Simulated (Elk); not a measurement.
**BaS: what the settings do to the optical spectrum**

Settings are changed, step by step, from a base run on BaS.

Method: DFT, PBE, all-electron APW+lo, Dirac cores, scalar-relativistic bands, independent-particle optical response without local fields, in Elk 11.2.3 (patched build).

This is a report of a sequence of runs, with most program output left out.

## 1. Starting point

The structure is cubic, space group Fm-3m (No. 225). Conventional cell: a = 6.388 Å, b = 6.388 Å, c = 6.388 Å, α = 90.00°, β = 90.00°, γ = 90.00°. Nearest to Ba lie 6 S at 3.19 Å. S has 6 Ba at 3.19 Å nearest. Farther neighbours and most contacts between anions are not listed.

Coordinates:

```cif
data_structure
_symmetry_space_group_name_H-M 'Fm-3m'
_symmetry_Int_Tables_number 225
_cell_length_a 6.3875
_cell_length_b 6.3875
_cell_length_c 6.3875
_cell_angle_alpha 90.000
_cell_angle_beta 90.000
_cell_angle_gamma 90.000
_cell_volume 260.61
loop_
_atom_site_label
_atom_site_type_symbol
_atom_site_symmetry_multiplicity
_atom_site_Wyckoff_symbol
_atom_site_fract_x
_atom_site_fract_y
_atom_site_fract_z
_atom_site_occupancy
Ba1 Ba 4 a 0.00000 0.00000 0.00000 1
S1 S 4 b 0.50000 0.00000 0.00000 1
```

## 2. Ground state

First the ground state: is it a metal or has it a gap?

This step: DFT, PBE, all-electron APW+lo, Dirac cores, scalar-relativistic bands, ground state (Elk 11.2.3 (patched build)).

elk.in

```
tasks
  0
  120

xctype
  20

nempty
  14

lorbcnd
  .true.

rgkmax
  7.0

swidth
  0.0018375

maxscl
  100

epsengy
  1e-05

sppath
  './'

avec
  0.000000000000 6.035312810524 6.035312810524
  6.035312810524 0.000000000000 6.035312810524
  6.035312810524 6.035312810524 0.000000000000

atoms
  2
  'Ba.in'
  1
  0.000000000000 0.000000000000 0.000000000000   0.000 0.000 0.000
  'S.in'
  1
  0.500000000000 0.500000000000 0.500000000000   0.000 0.000 0.000

ngridk
  9 9 9
```

Launch:

```console
$ OMP_NUM_THREADS=4 elk
```

Elapsed: 9.2 s, on 4 threads of Arm Neoverse V2, shared host; peak memory 0.12 GiB; 25 s of CPU time.

Numbers from this step:

| Item | Value |
| --- | --- |
| total energy | -8539 Ha |
| Fermi energy | 4.902 eV |
| DOS at the Fermi level | 2.01e-9 states/eV/cell |
| gap on the k-mesh | 2.258 eV |
| direct gap on the mesh | 2.364 eV |

There is a gap, 2.26 eV on this mesh (points off the mesh can give less), so no carriers' term is needed.

## 3. Independent particles

The spectrum is a sum over vertical transitions between filled and empty bands at the fixed density, so many empty bands are needed.

This step: DFT, PBE, all-electron APW+lo, Dirac cores, scalar-relativistic bands, independent-particle optical response without local fields (Elk 11.2.3 (patched build)).

Changes to elk.in since step 2:

```diff
@@ -1,4 +1,6 @@
 tasks
-  0
-  120
+  121
+
+optcomp
+  1 1
 
@@ -17,9 +19,7 @@
 swidth
-  0.0018375
+  0.0055124
 
-maxscl
-  100
-
-epsengy
-  1e-05
+wplot
+  400 100 0
+  0.0 0.80849
```

Launch:

```console
$ OMP_NUM_THREADS=4 elk
```

Wall time 1.3 s (4 threads); peak memory 0.04 GiB.

Numbers from this step:

```
electronic dielectric constant ε∞, mean over x, y and z (by symmetry where fewer were run) : 5.109
main peak of Im epsilon, first axis                                                        : 6.107 eV
```

Values under the direct gap are tails of Lorentzian lines. Table of Im ε, E ∥ x by photon energy; read off at these points:

| photon energy (eV) | Im ε, E ∥ x |
| --- | --- |
| 0.0 | 0 |
| 1.0 | 0.0529 |
| 2.0 | 0.239 |
| 3.0 | 1.76 |
| 4.0 | 3.02 |
| 5.0 | 4.89 |
| 6.0 | 6.95 |
| 6.8 | 7.16 |
| 7.0 | 5.74 |
| 8.0 | 3.38 |
| 9.0 | 1.90 |
| 10.0 | 1.53 |
| 11.0 | 0.907 |
| 12.0 | 0.533 |
| 13.0 | 1.19 |
| 14.0 | 1.43 |
| 15.0 | 1.86 |
| 16.0 | 1.82 |
| 17.0 | 2.05 |
| 17.5 | 2.88 |
| 18.0 | 2.09 |
| 19.0 | 1.19 |
| 20.0 | 0.894 |
| 21.0 | 0.644 |

## 4. RPA with local fields

The induced potential is part of this response.

This step: DFT, PBE, all-electron APW+lo, Dirac cores, scalar-relativistic bands, RPA, optical limit (Elk 11.2.3 (patched build)).

Changes to elk.in since step 3:

```diff
@@ -1,3 +1,9 @@
 tasks
-  121
+  320
+
+fxctype
+  1
+
+gmaxrf
+  2.2
```

Launch:

```console
$ OMP_NUM_THREADS=4 elk
```

Elapsed: 4.3 min, on 4 threads; peak memory 0.17 GiB; 15 min of CPU time.

Numbers from this step:

```
electronic dielectric constant ε∞, mean over x, y and z (by symmetry where fewer were run) : 4.347
main peak of Im epsilon, first axis                                                        : 6.857 eV
```

The runs together. Im ε against photon energy; read off at these points:

| photon energy (eV) | base run | RPA with local fields |
| --- | --- | --- |
| 0.0 | 0 | - |
| 1.0 | 0.0529 | 0.0404 |
| 2.0 | 0.239 | 0.179 |
| 3.0 | 1.76 | 1.27 |
| 4.0 | 3.02 | 2.26 |
| 5.0 | 4.89 | 3.68 |
| 6.0 | 6.95 | 5.23 |
| 6.8 | 7.16 | 6.23 |
| 6.9 | 6.76 | 6.26 |
| 7.0 | 5.74 | 5.47 |
| 8.0 | 3.38 | 3.19 |
| 9.0 | 1.90 | 1.76 |
| 10.0 | 1.53 | 1.50 |
| 11.0 | 0.907 | 0.958 |
| 12.0 | 0.533 | 0.747 |
| 13.0 | 1.19 | 0.638 |
| 14.0 | 1.43 | 0.853 |
| 15.0 | 1.86 | 0.745 |
| 16.0 | 1.82 | 1.08 |
| 17.0 | 2.05 | 1.47 |
| 17.5 | 2.88 | 1.15 |
| 18.0 | 2.09 | 0.987 |
| 19.0 | 1.19 | 1.31 |
| 20.0 | 0.894 | 0.929 |
| 21.0 | 0.644 | 0.721 |

ε∞ goes from 5.11 to 4.35 and the main peak, at 6.11 eV before, now lies at 6.86 eV (another peak of like height takes the lead), at 26 times the base run's time with the bands' step included (this step alone took 4.3 min, against 1.3 s).

## 5. ALDA kernel

The adiabatic LDA kernel adds short-range exchange and correlation to the response; in crystals it binds no excitons.

This step: DFT, PBE, all-electron APW+lo, Dirac cores, scalar-relativistic bands, linear-response TDDFT with the ALDA kernel, optical limit (Elk 11.2.3 (patched build)).

Changes to elk.in since step 4:

```diff
@@ -4,3 +4,3 @@
 fxctype
-  1
+  3
```

Launch:

```console
$ OMP_NUM_THREADS=4 elk
```

Run time: 4.4 min. Hardware: 4 threads; peak memory 0.16 GiB; 15 min of CPU time.

This step gave:

- electronic dielectric constant ε∞, mean over x, y and z (by symmetry where fewer were run): 4.627
- main peak of Im epsilon, first axis: 6.110 eV

The runs together. Im ε against photon energy; read off at these points:

| photon energy (eV) | RPA with local fields | ALDA kernel |
| --- | --- | --- |
| 0.50 | 0.0180 | 0.0205 |
| 1.00 | 0.0404 | 0.0459 |
| 1.50 | 0.0767 | 0.0872 |
| 2.00 | 0.179 | 0.203 |
| 2.50 | 0.677 | 0.770 |
| 3.00 | 1.27 | 1.46 |
| 3.50 | 1.45 | 1.68 |
| 4.00 | 2.26 | 2.67 |
| 4.50 | 2.73 | 3.25 |
| 5.00 | 3.68 | 4.37 |
| 5.50 | 4.79 | 5.80 |
| 6.00 | 5.23 | 6.31 |
| 6.11 | 5.85 | 6.82 |
| 6.50 | 5.48 | 5.94 |
| 6.88 | 6.37 | 6.30 |
| 7.00 | 5.47 | 5.19 |
| 7.50 | 4.98 | 4.73 |
| 8.00 | 3.19 | 3.03 |
| 8.50 | 2.63 | 2.44 |
| 9.00 | 1.76 | 1.68 |
| 9.50 | 1.78 | 1.68 |
| 10.00 | 1.50 | 1.46 |
| 10.50 | 1.20 | 1.15 |
| 11.00 | 0.958 | 0.923 |
| 11.50 | 0.870 | 0.828 |
| 12.00 | 0.747 | 0.632 |
| 12.50 | 0.543 | 0.482 |
| 13.00 | 0.638 | 0.654 |
| 13.50 | 0.801 | 0.837 |
| 14.00 | 0.853 | 0.882 |
| 14.50 | 0.686 | 0.843 |
| 15.00 | 0.745 | 0.936 |
| 15.50 | 0.857 | 1.13 |
| 16.00 | 1.08 | 1.40 |
| 16.50 | 1.29 | 1.59 |
| 17.00 | 1.47 | 1.46 |
| 17.50 | 1.15 | 1.16 |
| 18.00 | 0.987 | 1.06 |
| 18.50 | 1.05 | 1.23 |
| 19.00 | 1.31 | 1.54 |
| 19.50 | 1.47 | 1.40 |
| 20.00 | 0.929 | 0.962 |
| 20.50 | 0.907 | 0.890 |
| 21.00 | 0.721 | 0.814 |
| 21.50 | 0.760 | 0.783 |

Against “RPA with local fields”: ε∞ goes from 4.35 to 4.63 and the main peak, at 6.86 eV before, now lies at 6.11 eV (another peak of like height takes the lead), at about the same cost with the bands' step included (this step alone took 4.4 min, against 4.3 min).

## 6. Cost and result

Times include the step that made the bands; memory is that of the last step alone.

Times are for 4 threads of Arm Neoverse V2, shared host. The series side by side:

| no. | run | electronic dielectric constant ε∞, mean over x, y and z (by symmetry where fewer were run) | main peak of Im epsilon, first axis (eV) | time | memory (GiB) |
| --- | --- | --- | --- | --- | --- |
| 1 | independent particles | 5.109 | 6.107 | 10 s | 0.04 |
| 2 | RPA with local fields | 4.347 | 6.857 | 4.5 min | 0.17 |
| 3 | ALDA kernel | 4.627 | 6.110 | 4.5 min | 0.16 |

## 7. Outcome

```yaml
electronic_dielectric_constant_eps_infinity_mean_over_x_y_and_z_by_symmetry_where_fewer_were_run_independent_particles: 5.11
main_peak_of_im_epsilon_first_axis: 6.11 eV
```

ε∞ moves most in “RPA with local fields” (-15 %) and “ALDA kernel, local fields included” (-9 %). On the mesh the gap is 2.26 eV and the least direct gap 2.36 eV, so on this mesh the band edges lie at different points. Across the runs of step 6 the electronic dielectric constant ε∞, mean over x, y and z (by symmetry where fewer were run) runs from 4.35 (RPA with local fields) to 5.11 (independent particles), while the wall time spans a factor of 26. In the base spectrum excitons and phonon-assisted transitions are missing, and so are local fields; PBE gaps are as a rule too small, which pulls the onset down and ε∞ up. Spin-orbit coupling is left out although heavy atoms are present. The sum runs over mesh points, so small or evenly spaced maxima can still be ripples of the mesh. The curves end at 22 eV, about where the summed bands run out.

[Machine, clock and banner lines and Python warnings are left out of the logs.]

[Logs are printed without paths, hosts, clocks, repeated set-up lines and the standing remarks that a program may print on its own settings, such as how far it seeks lower states.]

[Hosts, paths, dates, database ids (printed as entryN), source tags and the programs' standing remarks are cut or masked in the printed files.]
